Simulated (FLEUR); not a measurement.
# Collinear magnetic orders of MnRh with FLEUR

Does MnRh prefer parallel or opposed moments?

Main program and level: FLEUR MaX-R8.1; PBE; all-electron FLAPW, Dirac cores, scalar-relativistic bands.

## Step 1: The starting structure

It takes space group Pm-3m (No. 221, cubic). The conventional cell has a = 3.044 Å, b = 3.044 Å, c = 3.044 Å, α = 90.00°, β = 90.00°, γ = 90.00°. Nearest to Mn lie 8 Rh at 2.64 Å. Nearest to Rh lie 8 Mn at 2.64 Å. Farther neighbours are not listed.

Structure file:

```xyz
2
Lattice="3.0440 0.0000 0.0000 0.0000 3.0440 0.0000 0.0000 0.0000 3.0440" Properties=species:S:1:pos:R:3 pbc="T T T"
Mn    0.0000    0.0000    0.0000
Rh    1.5220    1.5220    1.5220
```

## Step 2: Order 1, typed as ferro +

The parallel start comes first: it shows whether parallel moments hold.

inpgen writes inp.xml from crystal.txt; cutoffs, mixing, functional, smearing and local orbitals are then set in the file. The k list default-1 (kpts.xml, not shown) is a Γ-centred 10×10×10 mesh; where the ranks do not divide the number of points, some are split in two of half the weight.

inp.xml

```
<?xml version="1.0" encoding="UTF-8" standalone="no"?>
<fleurInput fleurInputVersion="0.39">
   <comment>
      MnRh
   </comment>
   <calculationSetup>
      <cutoffs Kmax="3.6" Gmax="10.8" GmaxXC="10.8" numbands="0"/>
      <scfLoop itmax="90" minDistance="0.00002" maxIterBroyd="15" imix="Anderson" alpha="0.05" precondParam="0.0" spinf="2.0" sdNocoIR="T"/>
      <coreElectrons ctail="T" frcor="F" kcrel="0" coretail_lmax="0"/>
      <xcFunctional name="pbe" relativisticCorrections="F"/>
      <magnetism jspins="2"/>
      <soc l_soc="F" theta="0.0" phi="0.0" spav="F"/>
      <expertModes spex="0" secvar="F"/>
      <geometryOptimization l_f="F" forcealpha="1.0" forcemix="BFGS" epsdisp="0.00001" epsforce="0.00001"/>
      <ldaU l_linMix="F" mixParam="0.05" spinf="1.0"/>
   </calculationSetup>
   <cell>
      <bzIntegration valenceElectrons="30.0" mode="hist" fermiSmearingEnergy="0.00110248">
         <kPointListSelection listName="default-1"/>
         <xi:include xmlns:xi="http://www.w3.org/2001/XInclude" href="kpts.xml"> </xi:include>
      </bzIntegration>
      <xi:include xmlns:xi="http://www.w3.org/2001/XInclude" href="sym.xml"> </xi:include>
      <bulkLattice scale="1.0">
         <bravaisMatrix>
            <row-1>    5.7523263232824000     0.0000000000000000     0.0000000000000000</row-1>
            <row-2>    0.0000000000000000     5.7523263232824000     0.0000000000000000</row-2>
            <row-3>    0.0000000000000000     0.0000000000000000     5.7523263232824000</row-3>
         </bravaisMatrix>
      </bulkLattice>
   </cell>
   <atomSpecies>
      <species name="Manganese 3.500" element="Mn" atomicNumber="25">
         <mtSphere radius="2.43" gridPoints="803" logIncrement="0.015"/>
         <atomicCutoffs lmax="10" lnonsphr="8"/>
         <electronConfig flipSpins="F">
            <coreConfig>(1s1/2) (2s1/2) (2p1/2) (2p3/2)</coreConfig>
            <valenceConfig>(3s1/2) (3p1/2) (3p3/2) (4s1/2) (3d3/2) (3d5/2)</valenceConfig>
            <stateOccupation state="(3d3/2)" spinUp="1.25" spinDown="0.75"/>
            <stateOccupation state="(3d5/2)" spinUp="3.0" spinDown="0.0"/>
         </electronConfig>
         <energyParameters s="4" p="4" d="3" f="4"/>
         <lo type="SCLO" l="0" n="3" eDeriv="0"/>
         <lo type="SCLO" l="1" n="3" eDeriv="0"/>
      </species>
      <species name="Rhodium (Rh)" element="Rh" atomicNumber="45">
         <mtSphere radius="2.43" gridPoints="803" logIncrement="0.016"/>
         <atomicCutoffs lmax="10" lnonsphr="8"/>
         <electronConfig flipSpins="F">
            <coreConfig>(1s1/2) (2s1/2) (2p1/2) (2p3/2) (3s1/2) (3p1/2) (3p3/2) (4s1/2) (3d3/2) (3d5/2)</coreConfig>
            <valenceConfig>(4p1/2) (4p3/2) (5s1/2) (4d3/2) (4d5/2)</valenceConfig>
            <stateOccupation state="(5s1/2)" spinUp="0.500000" spinDown="0.500000"/>
            <stateOccupation state="(4d3/2)" spinUp="1.600000" spinDown="1.600000"/>
            <stateOccupation state="(4d5/2)" spinUp="2.400000" spinDown="2.400000"/>
         </electronConfig>
         <energyParameters s="5" p="5" d="4" f="4"/>
         <lo type="SCLO" l="1" n="4" eDeriv="0"/>
      </species>
   </atomSpecies>
   <atomGroups>
      <atomGroup species="Manganese 3.500">
         <relPos label="                   1">.0000000000 .0000000000 .0000000000</relPos>
         <force calculate="T" relaxXYZ="TTT"/>
      </atomGroup>
      <atomGroup species="Rhodium (Rh)">
         <relPos label="                   2">1.000/2.000 1.000/2.000 1.000/2.000</relPos>
         <force calculate="T" relaxXYZ="TTT"/>
      </atomGroup>
   </atomGroups>
   <output dos="F" band="F" slice="F">
      <bandDOS minEnergy="-.5*Htr" maxEnergy="0.5*Htr" sigma="0.015" storeEVData="T"/>
      <plotting iplot="0" polar="F">
         <plot TwoD="T" vec1="  1.0  0.0  0.0" vec2="  0.0  1.0  0.0" vec3="  0.0  0.0  1.0" zero="  0.0  0.0  0.0" file="plot"/>
      </plotting>
      <moessbauerParams electricFieldGradient="F" isomerShift="F" coreHyperfine="F" valenceHyperfine="F"/>
   </output>
</fleurInput>
```

crystal.txt

```
MnRh
&input film=F cartesian=F /
3.04400000000  0.00000000000  0.00000000000
0.00000000000  3.04400000000  0.00000000000
0.00000000000  0.00000000000  3.04400000000
1.8897261246
1.0 1.0 1.0

2
25 0.00000000000  0.00000000000  0.00000000000 : 3.500
45 0.50000000000  0.50000000000  0.50000000000

&kpt div1=10 div2=10 div3=10 gamma=T /
```

Started as:

```
$ OMP_NUM_THREADS=1 inpgen -f crystal.txt > inpgen.log  # inp.xml is then edited as shown
$ OMP_NUM_THREADS=1 mpirun -n 4 fleur_MPI > fleur.log
```

The log of the run:

```text
Welcome to FLEUR        (www.flapw.de)
      MaX-Release 8.1          (www.max-centre.eu)

 ========== k-point set info ==========
 Selected k-point list: default-1
 k-point list type: mesh
 10 x 10 x 10
 Number of k points: 56

 ------------Calculation Setup---------------------------
 Number of MPI-tasks      :            4
 Number of PE/node        :            4
 Number of OMP-threads    :            1
 k-points in parallel     :            4
 pe's per k-point         :            1
 No of k-point loops      :           14
 Eigenvalue solver        :       lapack
 Number of basis functions:          172
 Approximate size of matrices (H+S) per k-point:         0.000 GB
 --------------------------------------------------------
 Iteration:     1   Distance:      26.53548082 me/bohr^3
 Iteration:     2   Distance:      14.62806144 me/bohr^3
 Iteration:     3   Distance:       9.22483137 me/bohr^3
 Iteration:     4   Distance:       8.43357552 me/bohr^3
 Iteration:     5   Distance:       7.95506136 me/bohr^3
 Iteration:     6   Distance:       2.73758632 me/bohr^3
 Iteration:     7   Distance:       1.13005875 me/bohr^3
 Iteration:     8   Distance:       0.93841818 me/bohr^3
 Iteration:     9   Distance:       0.39441766 me/bohr^3
 Iteration:    10   Distance:       0.40319801 me/bohr^3
 Iteration:    11   Distance:       0.10068275 me/bohr^3
 Iteration:    12   Distance:       0.12071387 me/bohr^3
 Iteration:    13   Distance:       0.02464332 me/bohr^3
 Iteration:    14   Distance:       0.01480920 me/bohr^3
 Iteration:    15   Distance:       0.00415318 me/bohr^3
 Iteration:    16   Distance:       0.00395529 me/bohr^3
 Iteration:    17   Distance:       0.00360934 me/bohr^3
 Iteration:    18   Distance:       0.00244535 me/bohr^3
 Iteration:    19   Distance:       0.00059821 me/bohr^3
 Iteration:    20   Distance:       0.00019707 me/bohr^3
 Iteration:    21   Distance:       0.00020974 me/bohr^3
 Iteration:    22   Distance:       0.00005387 me/bohr^3
 Iteration:    23   Distance:       0.00002072 me/bohr^3
 Iteration:    24   Distance:       0.00001798 me/bohr^3

 ********************************************************************
 Run finished successfully
 Stop message:
   all done
 ********************************************************************

--- out.xml (last complete iteration) ---
<iteration numberForCurrentRun="   24" overallNumber="   24">
         [... left out ...]
         <bandgap value="0.0000000000" units="eV"/>
         <sumValenceSingleParticleEnergies value="-16.7141103912" units="Htr"/>
         <FermiEnergy value="0.3784045277" units="Htr"/>
         <valenceDensity>
            <mtCharges spin="1">
               <mtCharge atomType="1" total="8.7249085" s="1.2164111" p="3.2003115" d="4.2793878" f="0.0216480"/>
               <mtCharge atomType="2" total="7.0919366" s="0.1673975" p="3.1282239" d="3.7727703" f="0.0182479"/>
            </mtCharges>
            <mtCharges spin="2">
               <mtCharge atomType="1" total="5.1857373" s="1.1914855" p="3.1911648" d="0.7780240" f="0.0192227"/>
               <mtCharge atomType="2" total="6.5404586" s="0.1831841" p="3.1410889" d="3.2062913" f="0.0079922"/>
            </mtCharges>
            <spinDependentCharge spin="1" total="17.0586758" interstitial="1.2418307" mtSpheres="15.8168451"/>
            <spinDependentCharge spin="2" total="12.9413242" interstitial="1.2151282" mtSpheres="11.7261960"/>
            <totalCharge value="30.0000000000"/>
         </valenceDensity>
         [... left out ...]
         <allElectronCharges>
            <spinDependentCharge spin="1" total="37.0586758" interstitial="1.2429743" mtSpheres="35.8157014"/>
            <spinDependentCharge spin="2" total="32.9413242" interstitial="1.2162948" mtSpheres="31.7250294"/>
            <totalCharge value="69.9999999829"/>
         </allElectronCharges>
         <magneticMomentsInMTSpheres units="muBohr">
            <globalMagMoment atomType="1" vec="0.00000   0.00000   3.53917"/>
            <localMagMoment atomType="1" vec="0.00000   0.00000   3.53917"/>
            <globalMagMoment atomType="2" vec="0.00000   0.00000   0.55150"/>
            <localMagMoment atomType="2" vec="0.00000   0.00000   0.55150"/>
         </magneticMomentsInMTSpheres>
         <moessbauerParams unitsHFF="kG" unitsIS="e/bohr^3" unitsEFG="Htr/bohr^2">
         </moessbauerParams>
         <totalEnergy value="    -5943.9369845663" units="Htr">
            <sumOfEigenvalues value="    -3525.3929057991">
               <coreElectrons value="-3508.6787954079"/>
               <valenceElectrons value="-16.7141103912"/>
            </sumOfEigenvalues>
            <densityCoulombPotentialIntegral value="-9437.8080968282"/>
            <densityEffectivePotentialIntegral value="-9686.9800470994"/>
            <chargeDenXCDenIntegral value="-191.3243350302"/>
            <FockExchangeEnergyValence value="0.0000000000"/>
            <FockExchangeEnergyCore value="0.0000000000"/>
            <atomTypeDependentContributions atomType="1">
               <electronNucleiInteractionDifferentMTs value="1381.2054333206"/>
               <MadelungTerm value="-10.1837658840"/>
            </atomTypeDependentContributions>
            <atomTypeDependentContributions atomType="2">
               <electronNucleiInteractionDifferentMTs value="5783.1069033354"/>
               <MadelungTerm value="-20.7996398823"/>
            </atomTypeDependentContributions>
            <tkbTimesEntropy value="0.0001374179"/>
            <freeEnergy value="-5943.9371219841"/>
            <extrapolationTo0K value="-5943.9370532752"/>
         </totalEnergy>
         <densityConvergence units="me/bohr^3">
            <chargeDensity spin="1" distance="0.0000029611"/>
            <chargeDensity spin="2" distance="0.0000170173"/>
            <overallChargeDensity distance="0.0000179807"/>
            <spinDensity distance="0.0000165351"/>
         </densityConvergence>
      </iteration>
```

Wall time 12 s (4 MPI ranks of Intel Xeon 6975P-C (Granite Rapids), shared host); peak memory 0.26 GiB; 49 s of CPU time.

This step gave:

```
free energy                                                       : -161742.7688 eV
program's band gap on this mesh (in a metal only a level spacing) : 0 eV
magnetization                                                     : 4.117 μB
final state                                                       : ferromagnetic
largest moment                                                    : 3.539 μB
```

After 24 cycles the largest moment stands at 3.54 μB.

## Step 3: Run 2 (antiferro q=(1/2,1/2,1/2) +-)

Reversing part of the moments tests the sign of the couplings between them.

The cell is doubled to 4 atoms to hold this order. The mesh is halved along the doubled vector, so that both cells sample the same points. The k list default-1 (kpts.xml, not shown) is a Γ-centred 5×10×10 mesh.

Changes to inp.xml since step 2:

```diff
@@ -17,3 +17,3 @@
    <cell>
-      <bzIntegration valenceElectrons="30.0" mode="hist" fermiSmearingEnergy="0.00110248">
+      <bzIntegration valenceElectrons="60.0" mode="hist" fermiSmearingEnergy="0.00110248">
          <kPointListSelection listName="default-1"/>
@@ -24,5 +24,5 @@
          <bravaisMatrix>
-            <row-1>    5.7523263232824000     0.0000000000000000     0.0000000000000000</row-1>
-            <row-2>    0.0000000000000000     5.7523263232824000     0.0000000000000000</row-2>
-            <row-3>    0.0000000000000000     0.0000000000000000     5.7523263232824000</row-3>
+            <row-1>   11.5046526465648000     0.0000000000000000     0.0000000000000000</row-1>
+            <row-2>    5.7523263232824000     5.7523263232824000     0.0000000000000000</row-2>
+            <row-3>    5.7523263232824000     0.0000000000000000     5.7523263232824000</row-3>
          </bravaisMatrix>
@@ -39,2 +39,15 @@
             <stateOccupation state="(3d5/2)" spinUp="3.0" spinDown="0.0"/>
+         </electronConfig>
+         <energyParameters s="4" p="4" d="3" f="4"/>
+         <lo type="SCLO" l="0" n="3" eDeriv="0"/>
+         <lo type="SCLO" l="1" n="3" eDeriv="0"/>
+      </species>
+      <species name="Manganese -3.500" element="Mn" atomicNumber="25">
+         <mtSphere radius="2.43" gridPoints="803" logIncrement="0.015"/>
+         <atomicCutoffs lmax="10" lnonsphr="8"/>
+         <electronConfig flipSpins="F">
+            <coreConfig>(1s1/2) (2s1/2) (2p1/2) (2p3/2)</coreConfig>
+            <valenceConfig>(3s1/2) (3p1/2) (3p3/2) (4s1/2) (3d3/2) (3d5/2)</valenceConfig>
+            <stateOccupation state="(3d3/2)" spinUp="0.75" spinDown="1.25"/>
+            <stateOccupation state="(3d5/2)" spinUp="0.0" spinDown="3.0"/>
          </electronConfig>
@@ -63,4 +76,9 @@
       </atomGroup>
+      <atomGroup species="Manganese -3.500">
+         <relPos label="                   2">1.000/2.000 .0000000000 .0000000000</relPos>
+         <force calculate="T" relaxXYZ="TTT"/>
+      </atomGroup>
       <atomGroup species="Rhodium (Rh)">
-         <relPos label="                   2">1.000/2.000 1.000/2.000 1.000/2.000</relPos>
+         <relPos label="                   3">-1.000/4.000 1.000/2.000 1.000/2.000</relPos>
+         <relPos label="                   4">1.000/4.000 1.000/2.000 1.000/2.000</relPos>
          <force calculate="T" relaxXYZ="TTT"/>
```

crystal.txt

```
MnRh
&input film=F cartesian=F /
6.08800000000  0.00000000000  0.00000000000
3.04400000000  3.04400000000  0.00000000000
3.04400000000  0.00000000000  3.04400000000
1.8897261246
1.0 1.0 1.0

4
25 0.00000000000  0.00000000000  0.00000000000 : 3.500
25 0.50000000000  0.00000000000  0.00000000000 : -3.500
45 0.75000000000  0.50000000000  0.50000000000
45 0.25000000000  0.50000000000  0.50000000000

&kpt div1=5 div2=10 div3=10 gamma=T /
```

The log of the run:

```text
[banner, memory and clock lines left out]
Welcome to FLEUR        (www.flapw.de)
      MaX-Release 8.1          (www.max-centre.eu)

 ========== k-point set info ==========
 Selected k-point list: default-1
 k-point list type: mesh
 0 x 0 x 0
 Number of k points: 64

 ------------Calculation Setup---------------------------
 Number of PE/node        :            4
 Number of OMP-threads    :            1
 k-points in parallel     :            4
 pe's per k-point         :            1
 No of k-point loops      :           16
 Eigenvalue solver        :       lapack
 Number of basis functions:          332
 Approximate size of matrices (H+S) per k-point:         0.002 GB
 Iteration:     1   Distance:      27.63505024 me/bohr^3
 Iteration:     2   Distance:      14.18049194 me/bohr^3
 Iteration:     3   Distance:       8.92020858 me/bohr^3
 Iteration:     4   Distance:       5.08409230 me/bohr^3
 Iteration:     5   Distance:       5.15235273 me/bohr^3
 Iteration:     6   Distance:       1.39638846 me/bohr^3
 Iteration:     7   Distance:       1.47524175 me/bohr^3
 Iteration:     8   Distance:       0.38624834 me/bohr^3
 Iteration:     9   Distance:       0.59333324 me/bohr^3
 Iteration:    10   Distance:       0.07488287 me/bohr^3
 Iteration:    11   Distance:       0.07621677 me/bohr^3
 Iteration:    12   Distance:       0.01553907 me/bohr^3
 Iteration:    13   Distance:       0.01976662 me/bohr^3
 Iteration:    14   Distance:       0.00095881 me/bohr^3
 Iteration:    15   Distance:       0.00331322 me/bohr^3
 Iteration:    16   Distance:       0.00301502 me/bohr^3
 Iteration:    17   Distance:       0.00267848 me/bohr^3
 Iteration:    18   Distance:       0.00079578 me/bohr^3
 Iteration:    19   Distance:       0.00021596 me/bohr^3
 Iteration:    20   Distance:       0.00010507 me/bohr^3
 Iteration:    21   Distance:       0.00012939 me/bohr^3
 Iteration:    22   Distance:       0.00000623 me/bohr^3

 ********************************************************************
 Run finished successfully
 Stop message:
   all done
 ********************************************************************

--- out.xml (last complete iteration) ---
<iteration numberForCurrentRun="   22" overallNumber="   22">
         [... left out ...]
         <bandgap value="0.0000000856" units="eV"/>
         <sumValenceSingleParticleEnergies value="-33.3124718217" units="Htr"/>
         <FermiEnergy value="0.3782061357" units="Htr"/>
         <valenceDensity>
            <mtCharges spin="1">
               <mtCharge atomType="1" total="8.7690618" s="1.2195960" p="3.2090638" d="4.3130281" f="0.0207824"/>
               <mtCharge atomType="2" total="5.1418617" s="1.1898249" p="3.1756434" d="0.7495971" f="0.0200103"/>
               <mtCharge atomType="3" total="6.8248839" s="0.1705018" p="3.1274275" d="3.5094981" f="0.0138461"/>
            </mtCharges>
            <mtCharges spin="2">
               <mtCharge atomType="1" total="5.1418615" s="1.1898249" p="3.1756434" d="0.7495969" f="0.0200103"/>
               <mtCharge atomType="2" total="8.7690619" s="1.2195960" p="3.2090638" d="4.3130283" f="0.0207824"/>
               <mtCharge atomType="3" total="6.8248839" s="0.1705018" p="3.1274275" d="3.5094982" f="0.0138461"/>
            </mtCharges>
            <spinDependentCharge spin="1" total="30.0000000" interstitial="2.4393088" mtSpheres="27.5606912"/>
            <spinDependentCharge spin="2" total="30.0000000" interstitial="2.4393088" mtSpheres="27.5606913"/>
            <totalCharge value="60.0000000000"/>
         </valenceDensity>
         [... left out ...]
         <magneticMomentsInMTSpheres units="muBohr">
            <globalMagMoment atomType="1" vec="0.00000   0.00000   3.62720"/>
            <localMagMoment atomType="1" vec="0.00000   0.00000   3.62720"/>
            <globalMagMoment atomType="2" vec="0.00000   0.00000  -3.62720"/>
            <localMagMoment atomType="2" vec="0.00000   0.00000  -3.62720"/>
            <globalMagMoment atomType="3" vec="0.00000   0.00000   0.00000"/>
            <localMagMoment atomType="3" vec="0.00000   0.00000   0.00000"/>
         </magneticMomentsInMTSpheres>
         [... left out ...]
         <totalEnergy value="   -11887.8676552055" units="Htr">
            <sumOfEigenvalues value="    -7050.3510337676">
               <coreElectrons value="-7017.0385619459"/>
               <valenceElectrons value="-33.3124718217"/>
            </sumOfEigenvalues>
            <densityCoulombPotentialIntegral value="-18875.1655291566"/>
            <densityEffectivePotentialIntegral value="-19373.5398032348"/>
            <chargeDenXCDenIntegral value="-382.6711272102"/>
            <FockExchangeEnergyValence value="0.0000000000"/>
            <FockExchangeEnergyCore value="0.0000000000"/>
         [... left out ...]
            <tkbTimesEntropy value="0.0005925389"/>
            <freeEnergy value="-11887.8682477444"/>
            <extrapolationTo0K value="-11887.8679514750"/>
         </totalEnergy>
         <densityConvergence units="me/bohr^3">
            <chargeDensity spin="1" distance="0.0000040366"/>
            <chargeDensity spin="2" distance="0.0000042132"/>
            <overallChargeDensity distance="0.0000062327"/>
            <spinDensity distance="0.0000054078"/>
         </densityConvergence>
      </iteration>
```

The job ended after 47 s (4 MPI ranks; peak memory 0.33 GiB).

Spin moment in the muffin-tin sphere by atom:

| atom | spin moment in the muffin-tin sphere (μB) |
| --- | --- |
| Mn1 | 3.63 |
| Mn2 | -3.63 |
| Rh3 | 0.00 |
| Rh4 | 0.00 |

Numbers from this step:

```
free energy                                                       : -323485.3745 eV
program's band gap on this mesh (in a metal only a level spacing) : 8.56e-8 eV
magnetization                                                     : 0 μB
final state                                                       : antiferromagnetic
```

It lies 81.6 meV a seeded atom over the first start, and its largest moment is 3.63 μB against 3.54 μB.

(Part 1 of 3 ends here.)

[Logs and program files are shortened in this print: banners, set-up blocks, solver, clock and traceback lines can be left out without a mark of their own.]

[Logs are printed without paths, hosts, clocks, repeated set-up lines and the standing remarks that a program may print on its own settings, such as how far it seeks lower states.]

[Hosts, paths, dates, database ids (printed as entryN), source tags and the programs' standing remarks are cut or masked in the printed files.]

[Where a cell is said to come from a database of computed structures, the database is the Materials Project.]
